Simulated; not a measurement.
## PtS2 (model structure) sheet: optical absorption

Wanted: the polarisability per area and the absorbance of a PtS2 (model structure) sheet. The structure is a model built here, which may or may not match a known phase.

Method: DFT, PBE, plane-wave PAW, default files, scalar-relativistic, independent-particle optical response without local fields.

## (1) Starting point

The cell holds 3 atoms: 1 Pt and 2 S. Cell: a = 3.457 Å, b = 3.457 Å, c = 28.499 Å, α = 90.0°, β = 90.0°, γ = 120.0°. All Se replaced by S in a single layer of PtSe2. Vacuum lies along c. The height across the vacuum is the one that the program set for its solve, not the one typed.

## (2) Relaxation

The structure was built or cut out here, so it is relaxed before any spectrum is computed.

This step: DFT, PBE, plane-wave PAW, default files, scalar-relativistic, relaxation.

input.yaml

```yaml
crystal:
  lattice:
    - [3.45658511, 0.0, 0.0]
    - [-1.72829255, 2.99349051, 0.0]
    - [0.0, 0.0, 18.531]
  atoms:
    - { symbol: Pt, position: [0.33333333, 0.66666667, 0.5] }
    - { symbol: S, position: [0.0, 0.0, 0.5633871] }
    - { symbol: S, position: [0.66666667, 0.33333333, 0.4366129] }
  periodic: [true, true, false]
kpoints:
  mp_grid: { grid: [9, 9, 1] }
scf:
  occupations: { method: fermi_dirac, width: 0.05 }
hamiltonian:
  xc: pbe
  pseudopotentials: { kind: paw }
output:
  forces: true
  stress: true
relax:
  f_tol: 0.02
  max_steps: 50
  cell: {}
```

Run with:

```console
$ dft run input.yaml --threads 4 --pin off --max-ram 8192MiB --backend cpu --events-out ev --progress --plain --runs-dir out
```

Numbers of over 12 decimals in the logs are rounded to 6 here.

The program printed:

```text
Warning: crystal.periodic: the lattice vector that does not repeat stood 0.000° off the slab's normal, 18.531 Å along it as the deck builds it. The run solves the slab on a vector along the normal, 28.499 Å long, with every atom where it was (on the deck's vector they left 16.18 Å outside them, and the widest stretch free of ions among them is 1.17 Å). A fractional position that the run reports is one of the run's ce [...]
crystal.periodic: the lattice vector that does not repeat stood 0.000° off the slab's normal, 18.531 Å along it as the deck builds it. The run solves the slab on a vector along the normal, 28.499 Å long, with every atom where it was (on the deck's vector they left 16.18 Å outside them, and the widest stretch free of ions among them is 1.17 Å). A fractional position that the run reports is one of the run's cell, which [...]
Engine: dft, x86_64-unknown-linux-gnu
Pseudopotentials: kind: paw
Pseudopotential: Pt, paw, valence charge 18, recommended cutoff 420 eV (normal), Pt.paw
Pseudopotential: S, paw, valence charge 6, recommended cutoff 420 eV (normal), S.paw
Functional definition: PBE
  parameter kappa = 0.804
  parameter beta = 0.066725
  exchange = pbe_x(kappa = kappa, mu = beta*pi^2/3)
  correlation = pbe_c(beta = beta)
Crystal: 3 atoms, lattice volume = 294.881 Å³
Basis set: ecut = 420 eV, 5753 PW (Γ), exchange–correlation on 48×48×384 points (8 copies of the dense FFT grid, shifted against one another)
Bands: 19, of which v1, the nominal top of the filled ones, is band 15 counted from 1 (14 counted from 0)
Symmetry: 12 space group operations
Space group: P-3m1 (ITA 164), of the structure as read, at distance tolerance 6.7e-5 Å
k-points: 12 of 81
Non-local potential: Pt, projectors of the file, l = 0: 3, l = 1: 2, l = 2: 2, l = 3: 1
Non-local potential: S, projectors of the file, l = 0: 2, l = 1: 2, l = 2: 2
PAW form: soft (Blöchl's): semilocal exchange-correlation on the pseudo side does not see the compensation charge
PAW one-centre angular grid: Pt, 590 points (default); XC on 64 Gauss nodes
PAW one-centre angular grid: S, 110 points (default); XC on 64 Gauss nodes
Initial density: superposition of atomic densities (neutral atoms: chi_scale 0, normalization atom), corrected by the library's trained network
Initial wavefunctions: pseudopotential atomic-orbital guess
Functional: x = pbe(κ = 0.804, μ = 0.219515), c = pbe(β = 0.066725)
SCF iter   1: F=—  HF=-14327.952896 eV  |F-HF|=—  |Δ(HF+E_count)|=         —  Δρ=1.36e-3  dr2=5.84e-3  ethr=1.77e-3  ⟨swp⟩=13.8  Hψ=2182  notcnv=0
preconditioner: auto → none  [insulator: Δε(μ)=1.993 eV  Ē_g=9.942 eV  σ=0.050 eV  W_gap=1.00  n_scr=16 (ndim 8)  ℏωp=10.1 eV  f_vac=0.784  D(μ)=0.00/eV (n_scr^D=0)  ε∞_Penn≈2.0]
SCF iter   2: F=—  HF=-14327.951602 eV  |F-HF|=—  |Δ(HF+E_count)|=   1.29e-3  Δρ=6.59e-4  dr2=1.10e-3  ethr=1.95e-5  ⟨swp⟩=3.8  Hψ=724  notcnv=0
SCF iter   3: F=—  HF=-14327.951955 eV  |F-HF|=—  |Δ(HF+E_count)|=   3.53e-4  Δρ=4.31e-4  dr2=8.31e-4  ethr=3.66e-6  ⟨swp⟩=3.3  Hψ=469  notcnv=0
SCF iter   4: F=—  HF=-14327.951927 eV  |F-HF|=—  |Δ(HF+E_count)|=   2.82e-5  Δρ=1.90e-4  dr2=8.16e-5  ethr=2.77e-6  ⟨swp⟩=2.4  Hψ=351  notcnv=0
SCF iter   5: F=—  HF=-14327.952015 eV  |F-HF|=—  |Δ(HF+E_count)|=   8.85e-5  Δρ=5.42e-5  dr2=4.16e-6  ethr=2.72e-7  ⟨swp⟩=3.2  Hψ=475  notcnv=0
SCF iter   6: F=—  HF=-14327.952024 eV  |F-HF|=—  |Δ(HF+E_count)|=   8.20e-6  Δρ=1.13e-5  dr2=2.89e-7  ethr=1.39e-8  ⟨swp⟩=3.3  Hψ=508  notcnv=0
SCF iter   7: F=-14327.952024 eV  HF=-14327.952024 eV  |F-HF|=8.81e-9  |Δ(HF+E_count)|=   4.08e-8  Δρ=3.31e-6  dr2=2.12e-8  ethr=3.33e-10  ⟨swp⟩=7.7  Hψ=1226  notcnv=0
SCF 1 converged in 7 iterations: F = -14327.952024 eV  dr2 = 2.12e-8
  greatest PAW one-centre occupation: 1.000 electrons in one spin orbital (limit 2), on the Pt atom at site 0 (counted from 0), in its partial waves of l = 0
relax step   1: F+E_penalty+E_count = -14327.95202353 eV  Δ(F+E_penalty+E_count) = +0.000e0 eV  max|allowed force component| = 1.808e0 eV/Å  Δτ_max = 0.0000 Å  P = +10.136 N/m  Ω = 294.881 Å³  fix = [c, alpha, beta]  reactions: c +0.000 N/m  (7 SCF iters, dr2 threshold 1.00e-7 eV, accepted)
Crystal: 3 atoms, lattice volume = 310.744 Å³
Basis set: ecut = 420 eV, 5981 PW (Γ), exchange–correlation on 48×48×384 points (8 copies of the dense FFT grid, shifted against one another)
Initial density: handed on by an earlier stage of this run
Initial wavefunctions: those handed on with the density
iter 1 solved again at ethr=2.65e-4 eV; its pass at ethr=3.10e-3 eV (dr2=7.96e-2 eV) is discarded
SCF iter   1: F=—  HF=-14328.262746 eV  |F-HF|=—  |Δ(HF+E_count)|=         —  Δρ=4.38e-3  dr2=8.01e-2  ethr=2.65e-4  ⟨swp⟩=2.1  Hψ=1949  notcnv=0
preconditioner: auto → none  [insulator: Δε(μ)=1.791 eV  Ē_g=9.265 eV  σ=0.050 eV  W_gap=1.00  n_scr=16 (ndim 8)  ℏωp=9.9 eV  f_vac=0.781  D(μ)=0.00/eV (n_scr^D=0)  ε∞_Penn≈2.1]
SCF iter   2: F=—  HF=-14328.270255 eV  |F-HF|=—  |Δ(HF+E_count)|=   7.51e-3  Δρ=4.84e-3  dr2=1.34e-1  ethr=2.65e-4  ⟨swp⟩=3.1  Hψ=446  notcnv=0
SCF iter   3: F=—  HF=-14328.246816 eV  |F-HF|=—  |Δ(HF+E_count)|=   2.34e-2  Δρ=1.36e-3  dr2=2.70e-3  ethr=2.65e-4  ⟨swp⟩=3.5  Hψ=543  notcnv=0
SCF iter   4: F=—  HF=-14328.246967 eV  |F-HF|=—  |Δ(HF+E_count)|=   1.51e-4  Δρ=3.58e-4  dr2=2.09e-4  ethr=8.99e-6  ⟨swp⟩=3.8  Hψ=595  notcnv=0
SCF iter   5: F=—  HF=-14328.247155 eV  |F-HF|=—  |Δ(HF+E_count)|=   1.89e-4  Δρ=8.70e-5  dr2=1.88e-5  ethr=6.97e-7  ⟨swp⟩=3.4  Hψ=487  notcnv=0
SCF iter   6: F=—  HF=-14328.247156 eV  |F-HF|=—  |Δ(HF+E_count)|=   9.89e-7  Δρ=2.11e-5  dr2=6.81e-7  ethr=6.28e-8  ⟨swp⟩=2.7  Hψ=406  notcnv=0
SCF iter   7: F=-14328.247156 eV  HF=-14328.247156 eV  |F-HF|=8.42e-9  |Δ(HF+E_count)|=   3.16e-8  Δρ=6.25e-6  dr2=6.94e-8  ethr=1.00e-9  ⟨swp⟩=7.4  Hψ=1189  notcnv=0
SCF 2 converged in 7 iterations: F = -14328.247156 eV  dr2 = 6.94e-8
relax step   2: F+E_penalty+E_count = -14328.24715618 eV  Δ(F+E_penalty+E_count) = -2.951e-1 eV  max|allowed force component| = 8.969e-2 eV/Å  Δτ_max = 0.0760 Å  P = +0.587 N/m  Ω = 310.744 Å³  energy of the carried Pulay correction = -6.348e-4 eV  fix = [c, alpha, beta]  reactions: c +0.000 N/m  (7 SCF iters, dr2 threshold 3.00e-7 eV, accepted)
Crystal: 3 atoms, lattice volume = 315.336 Å³
Basis set: ecut = 420 eV, 6065 PW (Γ), exchange–correlation on 48×48×384 points (8 copies of the dense FFT grid, shifted against one another)
iter 1 solved again at ethr=6.43e-6 eV; its pass at ethr=3.10e-3 eV (dr2=1.93e-3 eV) is discarded
SCF iter   1: F=—  HF=-14328.252138 eV  |F-HF|=—  |Δ(HF+E_count)|=         —  Δρ=1.08e-3  dr2=2.04e-3  ethr=6.43e-6  ⟨swp⟩=3.5  Hψ=2015  notcnv=0
preconditioner: auto → none  [insulator: Δε(μ)=1.814 eV  Ē_g=9.244 eV  σ=0.050 eV  W_gap=1.00  n_scr=16 (ndim 8)  ℏωp=9.8 eV  f_vac=0.783  D(μ)=0.00/eV (n_scr^D=0)  ε∞_Penn≈2.1]
SCF iter   2: F=—  HF=-14328.252179 eV  |F-HF|=—  |Δ(HF+E_count)|=   4.07e-5  Δρ=6.95e-4  dr2=1.98e-3  ethr=6.43e-6  ⟨swp⟩=2.6  Hψ=402  notcnv=0
SCF iter   3: F=—  HF=-14328.251876 eV  |F-HF|=—  |Δ(HF+E_count)|=   3.03e-4  Δρ=4.16e-4  dr2=4.03e-4  ethr=6.43e-6  ⟨swp⟩=2.8  Hψ=402  notcnv=0
SCF iter   4: F=—  HF=-14328.251836 eV  |F-HF|=—  |Δ(HF+E_count)|=   4.07e-5  Δρ=1.56e-4  dr2=4.68e-5  ethr=1.34e-6  ⟨swp⟩=2.7  Hψ=381  notcnv=0
SCF iter   5: F=—  HF=-14328.251979 eV  |F-HF|=—  |Δ(HF+E_count)|=   1.43e-4  Δρ=4.02e-5  dr2=2.74e-6  ethr=1.56e-7  ⟨swp⟩=3.3  Hψ=493  notcnv=0
SCF iter   6: F=-14328.251979 eV  HF=-14328.251979 eV  |F-HF|=2.33e-7  |Δ(HF+E_count)|=   7.33e-8  Δρ=8.95e-6  dr2=2.84e-7  ethr=1.00e-9  ⟨swp⟩=5.7  Hψ=1379  notcnv=0
SCF 3 converged in 6 iterations: F = -14328.251979 eV  dr2 = 2.84e-7
relax step   3: F+E_penalty+E_count = -14328.25197865 eV  Δ(F+E_penalty+E_count) = -4.822e-3 eV  max|allowed force component| = 1.077e-2 eV/Å  Δτ_max = 0.0227 Å  P = +0.056 N/m  Ω = 315.336 Å³  energy of the carried Pulay correction = -8.124e-4 eV  fix = [c, alpha, beta]  reactions: c +0.000 N/m  (6 SCF iters, dr2 threshold 3.00e-7 eV, accepted)
[...]
relax step   4: F+E_penalty+E_count = -14328.25198696 eV  Δ(F+E_penalty+E_count) = -8.309e-6 eV  max|allowed force component| = 2.098e-3 eV/Å  Δτ_max = 0.0003 Å  P = +0.009 N/m  Ω = 315.461 Å³  energy of the carried Pulay correction = -8.172e-4 eV  fix = [c, alpha, beta]  reactions: c +0.000 N/m  (5 SCF iters, dr2 threshold 5.22e-9 eV, accepted)
Initial wavefunctions: pseudopotential atomic-orbital guess (no wavefunctions were taken with the density)
iter 1 solved again at ethr=5.59e-7 eV; its pass at ethr=3.10e-3 eV (dr2=1.68e-4 eV) is discarded
SCF iter   1: F=—  HF=-14328.252185 eV  |F-HF|=—  |Δ(HF+E_count)|=         —  Δρ=5.66e-5  dr2=1.18e-6  ethr=5.59e-7  ⟨swp⟩=5.5  Hψ=2995  notcnv=0
preconditioner: auto → none  [insulator: Δε(μ)=1.812 eV  Ē_g=9.237 eV  σ=0.050 eV  W_gap=1.00  n_scr=16 (ndim 8)  ℏωp=9.8 eV  f_vac=0.783  D(μ)=0.00/eV (n_scr^D=0)  ε∞_Penn≈2.1]
SCF iter   2: F=—  HF=-14328.252584 eV  |F-HF|=—  |Δ(HF+E_count)|=   3.99e-4  Δρ=2.63e-5  dr2=2.23e-7  ethr=3.92e-9  ⟨swp⟩=3.6  Hψ=590  notcnv=0
SCF iter   3: F=—  HF=-14328.252715 eV  |F-HF|=—  |Δ(HF+E_count)|=   1.31e-4  Δρ=6.17e-6  dr2=1.82e-7  ethr=7.44e-10  ⟨swp⟩=3.2  Hψ=495  notcnv=0
SCF iter   4: F=—  HF=-14328.252717 eV  |F-HF|=—  |Δ(HF+E_count)|=   1.99e-6  Δρ=2.91e-6  dr2=1.36e-8  ethr=6.06e-10  ⟨swp⟩=3.4  Hψ=467  notcnv=0
SCF iter   5: F=—  HF=-14328.252721 eV  |F-HF|=—  |Δ(HF+E_count)|=   4.12e-6  Δρ=9.29e-7  dr2=6.63e-10  ethr=4.52e-11  ⟨swp⟩=3.4  Hψ=453  notcnv=0
SCF iter   6: F=—  HF=-14328.252722 eV  |F-HF|=—  |Δ(HF+E_count)|=   1.08e-6  Δρ=1.20e-7  dr2=2.64e-11  ethr=2.21e-12  ⟨swp⟩=4.0  Hψ=561  notcnv=0
SCF iter   7: F=-14328.252722 eV  HF=-14328.252722 eV  |F-HF|=7.55e-9  |Δ(HF+E_count)|=   2.68e-8  Δρ=4.64e-8  dr2=2.58e-12  ethr=1.00e-12  ⟨swp⟩=9.7  Hψ=1463  notcnv=0
SCF 5 converged in 7 iterations: F = -14328.252722 eV  dr2 = 2.58e-12
relax step   5: F+E_penalty+E_count = -14328.25272208 eV  Δ(F+E_penalty+E_count) = -7.351e-4 eV  max|allowed force component| = 1.686e-3 eV/Å  Δτ_max = 0.0000 Å  P = +0.009 N/m  Ω = 315.461 Å³  fix = [c, alpha, beta]  reactions: c +0.000 N/m  stress off target by 8.97e-3 N/m on what of the cell is left free  SCF on the basis re-selected at this cell (its energy is not comparable with the rows above)  (7 SCF iters)
basis re-selected at this cell: Δ(F+E_penalty+E_count) = -7.351e-4 eV, ΔP = -0.000 N/m vs the last step (what re-selecting the basis moved, of the pressure what is left beyond the Pulay correction that the steps carried, after the strain that the cell walked since its last selection, with what the two solves' SCF thresholds leave and, on support functions, any second-order correction that the steps lacked; it is no m [...]
SCF converged after 7 iterations
Free energy (F): -14328.252722 eV
Harris-Foulkes:  -14328.252722 eV  (|F-HF|=7.55e-9)
Internal energy: -14328.252722 eV  (E = F + TS)
E sigma→0 (E₀):  -14328.252722 eV
Fermi energy:    -5.465817 eV
--- Per-component energies (eV) ---
  E_band       = -806.864780
  E_kinetic    = 848.609419
  E_local      = -47038.425195  (includes V_loc(G=0)·N_el)
  E_nonlocal   = 255.091625
  E_hartree    = 22951.026771
  E_xc         = -455.215346
  E_vxc        = -476.652761  (∫ρ·V_xc dr)
  E_paw        = -10653.782985  (= ΣΔE_a)
  E_vpaw       = -297.541640  (= ΣTr[D̂ρ^β])
  E_aug_tail   = 0.000191  (compensation charges beyond the density's cutoff)
  E_ewald      = 19764.442798
  E_smearing   = -0.000000  (= −TS)
  E_closure    = -0.000000  (closes the sum)
  Σ components = -14328.252722   (vs F -14328.252722, Δ=0.00e0)
--- Forces (eV/Å), atoms counted from 1 ---
  atom   1  Pt     0.00000000     0.00000000     0.00000000
  atom   2  S      0.00000000    -0.00000000     0.00168577
  atom   3  S     -0.00000000     0.00000000    -0.00168577
  max |Σ_I F_I| component: 4.63e-18 eV/Å
--- 2D stress c σ (N/m, compression-positive) ---
        0.008967      -0.000000      -0.000000
       -0.000000       0.008967      -0.000000
       -0.000000      -0.000000       0.000000
  P = ½ c Tr σ = 0.0090 N/m
--- Relaxed structure (4 steps of the walk, 4 accepted, 1 SCFs on fresh bases) ---
  F+E_penalty+E_count = -14328.25272208 eV   max|allowed force component| = 1.686e-3 eV/Å   (the final SCF, on the basis selected at the relaxed cell)
  cell:  # Å, volume = 315.4607 Å³
    - [3.575167, -2.9857842277705816e-9, 0]
    - [-1.787583, 3.096185, 0]
    - [0, 0, 28.4985054004]
  atoms:
    - { symbol: Pt, position: [0.333333, 0.666667, 0.325122] }
    - { symbol: S, position: [1.3254868583408437e-18, 6.627434291704201e-19, 0.368221] }
    - { symbol: S, position: [0.666667, 0.333333, 0.282024] }
```

Elapsed: 4 s, on 4 threads of Intel Xeon Platinum 8559C (Emerald Rapids), shared host; peak memory 0.63 GiB; 14 s of CPU time.

With the open boundary the program solves in a cell lengthened to 28.5 Å along the normal; volumes below are of that cell.

The steps of the relaxation:

| step | energy less that of the first step (eV) | largest force component (eV/Å) | volume (Å³) |
| --- | --- | --- | --- |
| 1 | 0.0000 | 1.8078 | 294.88 |
| 2 | -0.2951 | 0.0897 | 310.74 |
| 3 | -0.3000 | 0.0108 | 315.34 |
| 4 | -0.3000 | 0.0021 | 315.46 |
| 5* | -0.3007 | 0.0017 | 315.46 |

Relaxation steps marked * repeat the geometry before them on a plane-wave basis chosen anew for their cell, so energy and pressure can jump there.

The run keeps the 12 symmetry operations that it works with, so distortions that break them were not tested.

```csv
cell as run,before,after,change
a (Å),3.457,3.575,+3.4 %
b (Å),3.457,3.575,+3.4 %
```

The atoms that moved most (Å, along periodic axes as changes of fractional coordinates times the final cell, across vacuum about the mean position):

```csv
atom,dx,dy,dz,length
S2,0.000,0.000,0.054,0.054
S3,0.000,0.000,-0.054,0.054
```

The relaxed structure:

```xyz
3
Lattice="3.5752 0.0000 0.0000 -1.7876 3.0962 0.0000 0.0000 0.0000 28.4985" Properties=species:S:1:pos:R:3
Pt    0.0000    2.0641    9.2655
S     0.0000    0.0000   10.4937
S     1.7876    1.0321    8.0373
```

The relaxation ends with a largest force component of 0.0017 eV/Å.

## (3) Ground state and bands

The self-consistent density comes first; it also tells whether there is a gap, which decides the occupations and the need for a Drude term.

This step: DFT, PBE, plane-wave PAW, default files, scalar-relativistic, ground state.

The cell differs from the one that the last finished run ended in (c 28.499 → 17.460 Å).

input.yaml

```yaml
crystal:
  lattice:
    - [3.5751667523, -3.0e-09, 0.0]
    - [-1.7875833736, 3.0961852317, 0.0]
    - [0.0, 0.0, 17.46]
  atoms:
    - { symbol: Pt, position: [0.3333333333, 0.6666666667, 0.5] }
    - { symbol: S, position: [0.0, 0.0, 0.5703456435] }
    - { symbol: S, position: [0.6666666667, 0.3333333333, 0.4296543565] }
kpoints:
  mp_grid: { grid: [9, 9, 1] }
  band_path:
    path:
      - [0.0, 0.0, 0.0]
      - [0.5, 0.0, 0.0]
      - [0.33333333, 0.33333333, 0.0]
      - [0.0, 0.0, 0.0]
    npoints: 20
scf:
  occupations: { method: fermi_dirac, width: 0.05 }
  n_extra_bands: 7
hamiltonian:
  xc: pbe
  pseudopotentials: { kind: paw }
output:
  forces: true
  stress: true
  populations: true
  write_bands: true
```

The program printed:

```text
[...]
Crystal: 3 atoms, lattice volume = 193.271 Å³
Basis set: ecut = 420 eV, 3701 PW (Γ), exchange–correlation on 48×48×240 points (8 copies of the dense FFT grid, shifted against one another)
Bands: 22, of which v1, the nominal top of the filled ones, is band 15 counted from 1 (14 counted from 0)
Symmetry: 12 space group operations
[...]
k-points: 12 of 81
[...]
SCF iter   1: F=—  HF=-14328.251581 eV  |F-HF|=—  |Δ(HF+E_count)|=         —  Δρ=1.44e-3  dr2=2.64e-3  ethr=1.77e-3  ⟨swp⟩=8.9  Hψ=1668  notcnv=0  defer=4
[...]
SCF iter   7: F=-14328.252716 eV  HF=-14328.252716 eV  |F-HF|=2.20e-9  |Δ(HF+E_count)|=   5.76e-7  Δρ=3.31e-6  dr2=2.21e-8  ethr=3.33e-10  ⟨swp⟩=12.7  Hψ=1437  notcnv=0
SCF 1 converged in 7 iterations: F = -14328.252716 eV  dr2 = 2.21e-8
[...]
NSCF: frozen V_eff on 61 k-points
SCF converged after 7 iterations
Free energy (F): -14328.252716 eV
[...]
Internal energy: -14328.252716 eV  (E = F + TS)
E sigma→0 (E₀):  -14328.252716 eV
Fermi energy:    -0.796594 eV
[...]
--- Forces (eV/Å), atoms counted from 1 ---
  atom   1  Pt    -0.00000000     0.00000000     0.00000000
  atom   2  S      0.00000000     0.00000000     0.00171583
  atom   3  S     -0.00000000    -0.00000000    -0.00171583
  max |Σ_I F_I| component: 4.63e-18 eV/Å
--- Stress (GPa, compression-positive) ---
        0.005196      -0.000000       0.000000
       -0.000000       0.005196       0.000000
        0.000000       0.000000       0.003609
  P = ⅓ Tr σ = 0.0047 GPa (0.047 kbar)
--- Band table (eV; the first three rows and the last of 12) ---
  k-point 0: bands = [... 11 lower, -2.4635, -2.3453, -1.9731, -1.9731, 1.5072, 1.5072, 3.7017, 4.1284, ... 3 higher]
  k-point 1: bands = [... 11 lower, -3.0641, -2.1237, -1.9128, -1.7310, 0.8393, 1.3193, 4.0487, 4.4320, ... 3 higher]
  k-point 2: bands = [... 11 lower, -3.6191, -2.0103, -1.9421, -1.7988, 0.0813, 1.0903, 4.6551, 4.8448, ... 3 higher]
  k-point 11: bands = [... 11 lower, -4.1385, -3.9109, -2.4032, -2.4032, 0.4609, 0.4609, 5.1709, 7.2817, ... 3 higher]
--- Löwdin populations: 3 sites ---
  site symbol       q [e]
     0     Pt     17.3139
     1      S      6.2279
     2      S      6.2279
  spilling = 0.007674 (of n_electrons = 30.000000)
```

It took 1.4 s on 4 threads; peak memory 0.54 GiB; 4.8 s of CPU time.

Read-outs, printed or worked out from the files:

```
free energy                  : -14328.2527 eV
Fermi energy                 : -0.7966 eV
gap by band count            : 1.812 eV
electrons                    : 30
symmetry operations          : 12
gap on the path              : 1.766 eV
least direct gap on the path : 1.878 eV
```

There is a gap, 1.77 eV on the path, so no carriers' term is needed.

The electronic bands at the labelled points (eV, zero at the Fermi level; v1 is the highest filled band, c1 the lowest empty one):

| point | v4 | v3 | v2 | v1 | c1 | c2 | c3 | c4 |
| --- | --- | --- | --- | --- | --- | --- | --- | --- |
| Γ | -1.67 | -1.55 | -1.18 | -1.18 | 2.30 | 2.30 | 4.50 | 4.92 |
| halfway | -2.89 | -1.31 | -1.31 | -1.03 | 0.88 | 1.88 | 5.30 | 5.83 |
| M | -3.00 | -2.90 | -2.57 | -2.25 | 1.90 | 2.09 | 4.62 | 5.87 |
| halfway | -3.13 | -3.09 | -1.98 | -1.65 | 1.41 | 1.70 | 5.32 | 6.93 |
| K | -3.34 | -3.11 | -1.61 | -1.61 | 1.26 | 1.26 | 5.97 | 8.08 |
| halfway | -2.94 | -1.69 | -1.38 | -0.89 | 1.21 | 1.25 | 5.96 | 6.11 |
| Γ | -1.67 | -1.55 | -1.18 | -1.18 | 2.30 | 2.30 | 4.50 | 4.92 |

(Part 1 of 2 ends here.)

[Logs are printed without paths, hosts, clocks, repeated set-up lines and the standing remarks that a program may print on its own settings, such as how far it seeks lower states.]

[Hosts, paths, dates, database ids (printed as entryN), source tags and the programs' standing remarks are cut or masked in the printed files.]
